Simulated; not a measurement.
# Preparing Li2O (Fm-3m) as a host crystal, part 2 of 3

Aim: the runs on the perfect crystal Li2O (Fm-3m) that a defect calculation needs first.

Plane-wave PAW DFT, PBEsol; single point of the host's primitive cell on a dense mesh; PAW set soft_1 (the session's first sound run).

So far: The structure; Primitive cell on a dense mesh; Self-consistent run.

### Step 4. Defect free supercell relaxed from its symmetric sites

This cell, the one that will hold the defects, is built from the relaxed host. Its coarser k-points can move the atoms a little, so it is relaxed from the symmetric sites, as the reference for the test of stability.

This step: plane-wave PAW DFT, PBEsol; relaxation of the defect-free supercell from its symmetric sites; PAW set soft_1.

The input, pristine.symmetric/input.yaml:

```yaml
crystal:
  lattice:
    - [0.0, 6.8671892579, 6.8671892579]
    - [6.8671892579, 0.0, 6.8671892579]
    - [6.8671892579, 6.8671892579, 0.0]
  atoms:
    - { symbol: Li, position: [0.25, 0.25, 0.25] }
    - { symbol: Li, position: [0.0833333333, 0.0833333333, 0.0833333333] }
    - { symbol: O, position: [0.0, 0.0, 0.0] }
    - { symbol: Li, position: [0.25, 0.25, 0.5833333333] }
    - { symbol: Li, position: [0.0833333333, 0.0833333333, 0.4166666667] }
    - { symbol: O, position: [0.0, 0.0, 0.3333333333] }
    - { symbol: Li, position: [0.25, 0.25, 0.9166666667] }
    - { symbol: Li, position: [0.0833333333, 0.0833333333, 0.75] }
    - { symbol: O, position: [0.0, 0.0, 0.6666666667] }
    - { symbol: Li, position: [0.25, 0.5833333333, 0.25] }
    - { symbol: Li, position: [0.0833333333, 0.4166666667, 0.0833333333] }
    - { symbol: O, position: [0.0, 0.3333333333, 0.0] }
    - { symbol: Li, position: [0.25, 0.5833333333, 0.5833333333] }
    - { symbol: Li, position: [0.0833333333, 0.4166666667, 0.4166666667] }
    - { symbol: O, position: [0.0, 0.3333333333, 0.3333333333] }
    - { symbol: Li, position: [0.25, 0.5833333333, 0.9166666667] }
    - { symbol: Li, position: [0.0833333333, 0.4166666667, 0.75] }
    - { symbol: O, position: [0.0, 0.3333333333, 0.6666666667] }
    - { symbol: Li, position: [0.25, 0.9166666667, 0.25] }
    - { symbol: Li, position: [0.0833333333, 0.75, 0.0833333333] }
    - { symbol: O, position: [0.0, 0.6666666667, 0.0] }
    - { symbol: Li, position: [0.25, 0.9166666667, 0.5833333333] }
    - { symbol: Li, position: [0.0833333333, 0.75, 0.4166666667] }
    - { symbol: O, position: [0.0, 0.6666666667, 0.3333333333] }
    - { symbol: Li, position: [0.25, 0.9166666667, 0.9166666667] }
    - { symbol: Li, position: [0.0833333333, 0.75, 0.75] }
    - { symbol: O, position: [0.0, 0.6666666667, 0.6666666667] }
    - { symbol: Li, position: [0.5833333333, 0.25, 0.25] }
    - { symbol: Li, position: [0.4166666667, 0.0833333333, 0.0833333333] }
    - { symbol: O, position: [0.3333333333, 0.0, 0.0] }
    - { symbol: Li, position: [0.5833333333, 0.25, 0.5833333333] }
    - { symbol: Li, position: [0.4166666667, 0.0833333333, 0.4166666667] }
    - { symbol: O, position: [0.3333333333, 0.0, 0.3333333333] }
    - { symbol: Li, position: [0.5833333333, 0.25, 0.9166666667] }
    - { symbol: Li, position: [0.4166666667, 0.0833333333, 0.75] }
    - { symbol: O, position: [0.3333333333, 0.0, 0.6666666667] }
    - { symbol: Li, position: [0.5833333333, 0.5833333333, 0.25] }
    - { symbol: Li, position: [0.4166666667, 0.4166666667, 0.0833333333] }
    - { symbol: O, position: [0.3333333333, 0.3333333333, 0.0] }
    - { symbol: Li, position: [0.5833333333, 0.5833333333, 0.5833333333] }
    - { symbol: Li, position: [0.4166666667, 0.4166666667, 0.4166666667] }
    - { symbol: O, position: [0.3333333333, 0.3333333333, 0.3333333333] }
    - { symbol: Li, position: [0.5833333333, 0.5833333333, 0.9166666667] }
    - { symbol: Li, position: [0.4166666667, 0.4166666667, 0.75] }
    - { symbol: O, position: [0.3333333333, 0.3333333333, 0.6666666667] }
    - { symbol: Li, position: [0.5833333333, 0.9166666667, 0.25] }
    - { symbol: Li, position: [0.4166666667, 0.75, 0.0833333333] }
    - { symbol: O, position: [0.3333333333, 0.6666666667, 0.0] }
    - { symbol: Li, position: [0.5833333333, 0.9166666667, 0.5833333333] }
    - { symbol: Li, position: [0.4166666667, 0.75, 0.4166666667] }
    - { symbol: O, position: [0.3333333333, 0.6666666667, 0.3333333333] }
    - { symbol: Li, position: [0.5833333333, 0.9166666667, 0.9166666667] }
    - { symbol: Li, position: [0.4166666667, 0.75, 0.75] }
    - { symbol: O, position: [0.3333333333, 0.6666666667, 0.6666666667] }
    - { symbol: Li, position: [0.9166666667, 0.25, 0.25] }
    - { symbol: Li, position: [0.75, 0.0833333333, 0.0833333333] }
    - { symbol: O, position: [0.6666666667, 0.0, 0.0] }
    - { symbol: Li, position: [0.9166666667, 0.25, 0.5833333333] }
    - { symbol: Li, position: [0.75, 0.0833333333, 0.4166666667] }
    - { symbol: O, position: [0.6666666667, 0.0, 0.3333333333] }
    - { symbol: Li, position: [0.9166666667, 0.25, 0.9166666667] }
    - { symbol: Li, position: [0.75, 0.0833333333, 0.75] }
    - { symbol: O, position: [0.6666666667, 0.0, 0.6666666667] }
    - { symbol: Li, position: [0.9166666667, 0.5833333333, 0.25] }
    - { symbol: Li, position: [0.75, 0.4166666667, 0.0833333333] }
    - { symbol: O, position: [0.6666666667, 0.3333333333, 0.0] }
    - { symbol: Li, position: [0.9166666667, 0.5833333333, 0.5833333333] }
    - { symbol: Li, position: [0.75, 0.4166666667, 0.4166666667] }
    - { symbol: O, position: [0.6666666667, 0.3333333333, 0.3333333333] }
    - { symbol: Li, position: [0.9166666667, 0.5833333333, 0.9166666667] }
    - { symbol: Li, position: [0.75, 0.4166666667, 0.75] }
    - { symbol: O, position: [0.6666666667, 0.3333333333, 0.6666666667] }
    - { symbol: Li, position: [0.9166666667, 0.9166666667, 0.25] }
    - { symbol: Li, position: [0.75, 0.75, 0.0833333333] }
    - { symbol: O, position: [0.6666666667, 0.6666666667, 0.0] }
    - { symbol: Li, position: [0.9166666667, 0.9166666667, 0.5833333333] }
    - { symbol: Li, position: [0.75, 0.75, 0.4166666667] }
    - { symbol: O, position: [0.6666666667, 0.6666666667, 0.3333333333] }
    - { symbol: Li, position: [0.9166666667, 0.9166666667, 0.9166666667] }
    - { symbol: Li, position: [0.75, 0.75, 0.75] }
    - { symbol: O, position: [0.6666666667, 0.6666666667, 0.6666666667] }
basis:
  ecutwfc: 420
  xc_grid: 2
hamiltonian:
  xc: pbesol
  pseudopotentials: { kind: paw, paw: { folder: soft_1 }, xc_functional: pbe }
kpoints:
  mp_grid: { grid: [1, 1, 1], shift: [0.25, 0.25, 0.25] }
scf:
  occupations: { method: fermi_dirac, width: 0.01 }
  max_iter: 80
output:
  forces: true
relax:
  f_tol: 0.01
  max_steps: 60
  escape_saddle: false
checkpoint:
  write: "../pristine.symmetric.run"
  compress: false
  write_wavefunctions: false
  write_every: 100000
```

Launch:

```console
$ dft run input.yaml --threads 4 --pin off --max-ram 7536MiB --backend cpu --events-out ev --progress --plain --runs-dir out
```

Numbers of over 12 decimals in the logs are rounded to 6 here.

The log of the run:

```text
[... repeated set-up lines and file paths are left out, and long positions are rounded to six places ...]
[...]
Crystal: 81 atoms, lattice volume = 647.690 Å³
Basis set: ecut = 420 eV, 12627 PW (Γ), exchange–correlation on 144×144×144 points (8 copies of the dense FFT grid, shifted against one another)
Bands: 243, of which v1, the nominal top of the filled ones, is band 162 counted from 1 (161 counted from 0)
Symmetry: 324 space group operations
k-points: 1
[...]
SCF iter   1: F=—  HF=-26185.032246 eV  |F-HF|=—  |Δ(HF+E_count)|=         —  Δρ=4.95e-2  dr2=1.01e1  ethr=3.10e-3  ⟨swp⟩=5.0  Hψ=946  notcnv=0  defer=37
[...]
SCF iter   7: F=-26186.555731 eV  HF=-26186.555731 eV  |F-HF|=6.42e-8  |Δ(HF+E_count)|=   1.29e-6  Δρ=4.43e-6  dr2=1.23e-7  ethr=7.72e-10  ⟨swp⟩=3.0  Hψ=571  notcnv=0
SCF 1 converged in 7 iterations: F = -26186.555731 eV  dr2 = 1.23e-7
[...]
relax step   1: F+E_penalty+E_count = -26186.55573114 eV  Δ(F+E_penalty+E_count) = +0.000e0 eV  max|allowed force component| = 9.828e-3 eV/Å  Δτ_max = 0.0000 Å  (7 SCF iters, dr2 threshold 2.50e-6 eV, accepted)
[...]
iter 1 solved again at ethr=2.02e-11 eV; its pass at ethr=3.10e-3 eV (dr2=6.56e-8 eV) is discarded
[...]
SCF iter   6: F=-26186.555731 eV  HF=-26186.555731 eV  |F-HF|=1.82e-11  |Δ(HF+E_count)|=  1.20e-10  Δρ=1.27e-7  dr2=8.17e-11  ethr=1.00e-12  ⟨swp⟩=1.0  Hψ=546  notcnv=0
SCF 2 converged in 6 iterations: F = -26186.555731 eV  dr2 = 8.17e-11
relax step   2: F+E_penalty+E_count = -26186.55573120 eV  Δ(F+E_penalty+E_count) = -6.016e-8 eV  max|allowed force component| = 9.828e-3 eV/Å  Δτ_max = 0.0000 Å  (6 SCF iters, accepted)
SCF converged after 6 iterations
Free energy (F): -26186.555731 eV
[...]
Internal energy: -26186.555731 eV  (E = F + TS)
E sigma→0 (E₀):  -26186.555731 eV
Fermi energy:    5.714591 eV
[...]
--- Forces (eV/Å), atoms counted from 1 ---
  atom   1  Li    -0.00982800    -0.00982800    -0.00982800
  atom   2  Li     0.00982800     0.00982800     0.00982800
  atom   3  O     -0.00000000    -0.00000000    -0.00000000
  atom   4  Li    -0.00982800    -0.00982800    -0.00982800
  atom   5  Li     0.00982800     0.00982800     0.00982800
  atom   6  O     -0.00000000     0.00000000    -0.00000000
  atom   7  Li    -0.00982800    -0.00982800    -0.00982800
  atom   8  Li     0.00982800     0.00982800     0.00982800
  atom   9  O     -0.00000000     0.00000000    -0.00000000
  atom  10  Li    -0.00982800    -0.00982800    -0.00982800
  atom  11  Li     0.00982800     0.00982800     0.00982800
  atom  12  O     -0.00000000    -0.00000000    -0.00000000
  atom  13  Li    -0.00982800    -0.00982800    -0.00982800
  atom  14  Li     0.00982800     0.00982800     0.00982800
  atom  15  O      0.00000000    -0.00000000     0.00000000
  atom  16  Li    -0.00982800    -0.00982800    -0.00982800
  atom  17  Li     0.00982800     0.00982800     0.00982800
  atom  18  O      0.00000000     0.00000000     0.00000000
  atom  19  Li    -0.00982800    -0.00982800    -0.00982800
  atom  20  Li     0.00982800     0.00982800     0.00982800
  atom  21  O      0.00000000    -0.00000000     0.00000000
  atom  22  Li    -0.00982800    -0.00982800    -0.00982800
  atom  23  Li     0.00982800     0.00982800     0.00982800
  atom  24  O     -0.00000000    -0.00000000     0.00000000
  atom  25  Li    -0.00982800    -0.00982800    -0.00982800
  atom  26  Li     0.00982800     0.00982800     0.00982800
  atom  27  O      0.00000000    -0.00000000     0.00000000
  atom  28  Li    -0.00982800    -0.00982800    -0.00982800
  atom  29  Li     0.00982800     0.00982800     0.00982800
  atom  30  O     -0.00000000    -0.00000000     0.00000000
  atom  31  Li    -0.00982800    -0.00982800    -0.00982800
  atom  32  Li     0.00982800     0.00982800     0.00982800
  atom  33  O     -0.00000000     0.00000000     0.00000000
  atom  34  Li    -0.00982800    -0.00982800    -0.00982800
  atom  35  Li     0.00982800     0.00982800     0.00982800
  atom  36  O     -0.00000000     0.00000000     0.00000000
  atom  37  Li    -0.00982800    -0.00982800    -0.00982800
  atom  38  Li     0.00982800     0.00982800     0.00982800
  atom  39  O      0.00000000    -0.00000000    -0.00000000
  atom  40  Li    -0.00982800    -0.00982800    -0.00982800
[...]
atom  70  Li    -0.00982800    -0.00982800    -0.00982800
  atom  71  Li     0.00982800     0.00982800     0.00982800
  atom  72  O      0.00000000     0.00000000     0.00000000
  atom  73  Li    -0.00982800    -0.00982800    -0.00982800
  atom  74  Li     0.00982800     0.00982800     0.00982800
  atom  75  O      0.00000000     0.00000000    -0.00000000
  atom  76  Li    -0.00982800    -0.00982800    -0.00982800
  atom  77  Li     0.00982800     0.00982800     0.00982800
  atom  78  O      0.00000000     0.00000000     0.00000000
  atom  79  Li    -0.00982800    -0.00982800    -0.00982800
  atom  80  Li     0.00982800     0.00982800     0.00982800
  atom  81  O      0.00000000    -0.00000000    -0.00000000
  max |Σ_I F_I| component: 2.26e-16 eV/Å
--- Relaxed structure (2 steps of the walk, 2 accepted, 0 SCFs on fresh bases) ---
  F+E_penalty+E_count = -26186.55573120 eV   max|allowed force component| = 9.828e-3 eV/Å
  atoms:
    - { symbol: Li, position: [0.25, 0.25, 0.25] }
    - { symbol: Li, position: [0.083333, 0.083333, 0.083333] }
    - { symbol: O, position: [0.0, 0.0, 0.0] }
    - { symbol: Li, position: [0.25, 0.25, 0.583333] }
    - { symbol: Li, position: [0.083333, 0.083333, 0.416667] }
    - { symbol: O, position: [0.0, 0.0, 0.333333] }
    - { symbol: Li, position: [0.25, 0.25, 0.916667] }
    - { symbol: Li, position: [0.083333, 0.083333, 0.75] }
    - { symbol: O, position: [0.0, 0.0, 0.666667] }
    - { symbol: Li, position: [0.25, 0.583333, 0.25] }
    - { symbol: Li, position: [0.083333, 0.416667, 0.083333] }
    - { symbol: O, position: [0.0, 0.333333, 0.0] }
    - { symbol: Li, position: [0.25, 0.583333, 0.583333] }
    - { symbol: Li, position: [0.083333, 0.416667, 0.416667] }
    - { symbol: O, position: [0.0, 0.333333, 0.333333] }
    - { symbol: Li, position: [0.250000, 0.583333, 0.916667] }
    - { symbol: Li, position: [0.083333, 0.416667, 0.750000] }
    - { symbol: O, position: [-5.551115123125783e-17, 0.333333, 0.666667] }
    - { symbol: Li, position: [0.25, 0.916667, 0.25] }
    - { symbol: Li, position: [0.083333, 0.75, 0.083333] }
    - { symbol: O, position: [0.0, 0.666667, 0.0] }
    - { symbol: Li, position: [0.250000, 0.916667, 0.583333] }
    - { symbol: Li, position: [0.083333, 0.750000, 0.416667] }
    - { symbol: O, position: [-5.551115123125783e-17, 0.666667, 0.333333] }
    - { symbol: Li, position: [0.250000, 0.916667, 0.916667] }
    - { symbol: Li, position: [0.083333, 0.750000, 0.750000] }
    - { symbol: O, position: [0.0, 0.666667, 0.666667] }
    - { symbol: Li, position: [0.583333, 0.25, 0.25] }
    - { symbol: Li, position: [0.416667, 0.083333, 0.083333] }
    - { symbol: O, position: [0.333333, 0.0, 0.0] }
    - { symbol: Li, position: [0.583333, 0.25, 0.583333] }
    - { symbol: Li, position: [0.416667, 0.083333, 0.416667] }
    - { symbol: O, position: [0.333333, 0.0, 0.333333] }
    - { symbol: Li, position: [0.583333, 0.250000, 0.916667] }
    - { symbol: Li, position: [0.416667, 0.083333, 0.750000] }
    - { symbol: O, position: [0.333333, -5.551115123125783e-17, 0.666667] }
    - { symbol: Li, position: [0.583333, 0.583333, 0.25] }
    - { symbol: Li, position: [0.416667, 0.416667, 0.083333] }
    - { symbol: O, position: [0.333333, 0.333333, 0.0] }
    - { symbol: Li, position: [0.583333, 0.583333, 0.583333] }
    - { symbol: Li, position: [0.416667, 0.416667, 0.416667] }
    - { symbol: O, position: [0.333333, 0.333333, 0.333333] }
    - { symbol: Li, position: [0.583333, 0.583333, 0.916667] }
    - { symbol: Li, position: [0.416667, 0.416667, 0.750000] }
    - { symbol: O, position: [0.333333, 0.333333, 0.666667] }
    - { symbol: Li, position: [0.583333, 0.916667, 0.250000] }
    - { symbol: Li, position: [0.416667, 0.750000, 0.083333] }
    - { symbol: O, position: [0.333333, 0.666667, -5.551115123125783e-17] }
    - { symbol: Li, position: [0.583333, 0.916667, 0.583333] }
    - { symbol: Li, position: [0.416667, 0.750000, 0.416667] }
    - { symbol: O, position: [0.333333, 0.666667, 0.333333] }
    - { symbol: Li, position: [0.583333, 0.916667, 0.916667] }
    - { symbol: Li, position: [0.416667, 0.750000, 0.750000] }
    - { symbol: O, position: [0.333333, 0.666667, 0.666667] }
    - { symbol: Li, position: [0.916667, 0.25, 0.25] }
    - { symbol: Li, position: [0.75, 0.083333, 0.083333] }
    - { symbol: O, position: [0.666667, 0.0, 0.0] }
    - { symbol: Li, position: [0.916667, 0.250000, 0.583333] }
    - { symbol: Li, position: [0.750000, 0.083333, 0.416667] }
    - { symbol: O, position: [0.666667, -5.551115123125783e-17, 0.333333] }
    - { symbol: Li, position: [0.916667, 0.250000, 0.916667] }
    - { symbol: Li, position: [0.750000, 0.083333, 0.750000] }
    - { symbol: O, position: [0.666667, 0.0, 0.666667] }
    - { symbol: Li, position: [0.916667, 0.583333, 0.250000] }
    - { symbol: Li, position: [0.750000, 0.416667, 0.083333] }
    - { symbol: O, position: [0.666667, 0.333333, -5.551115123125783e-17] }
    - { symbol: Li, position: [0.916667, 0.583333, 0.583333] }
    - { symbol: Li, position: [0.750000, 0.416667, 0.416667] }
    - { symbol: O, position: [0.666667, 0.333333, 0.333333] }
    - { symbol: Li, position: [0.916667, 0.583333, 0.916667] }
    - { symbol: Li, position: [0.750000, 0.416667, 0.750000] }
    - { symbol: O, position: [0.666667, 0.333333, 0.666667] }
    - { symbol: Li, position: [0.916667, 0.916667, 0.250000] }
    - { symbol: Li, position: [0.750000, 0.750000, 0.083333] }
    - { symbol: O, position: [0.666667, 0.666667, 0.0] }
    - { symbol: Li, position: [0.916667, 0.916667, 0.583333] }
    - { symbol: Li, position: [0.750000, 0.750000, 0.416667] }
    - { symbol: O, position: [0.666667, 0.666667, 0.333333] }
    - { symbol: Li, position: [0.916667, 0.916667, 0.916667] }
    - { symbol: Li, position: [0.750000, 0.750000, 0.750000] }
    - { symbol: O, position: [0.666667, 0.666667, 0.666667] }
```

Wall time 9.5 s (4 threads of Arm Neoverse V1, shared host); peak memory 1.3 GiB; 36 s of CPU time.

Hardly anything moved in the relaxation; the energy changed by under 0.2 meV an atom.

(Continued in part 3 of 3.)

[Logs are printed without paths, hosts, clocks, repeated set-up lines and the standing remarks that a program may print on its own settings, such as how far it seeks lower states.]

[Hosts, paths, dates, database ids (printed as entryN), source tags and the programs' standing remarks are cut or masked in the printed files.]

[Runs of the host that timed out are not shown.]

[For some hosts the program warned that the k-mesh of the response run may be too coarse for force constants and the static dielectric constant; such warnings are not always shown.]
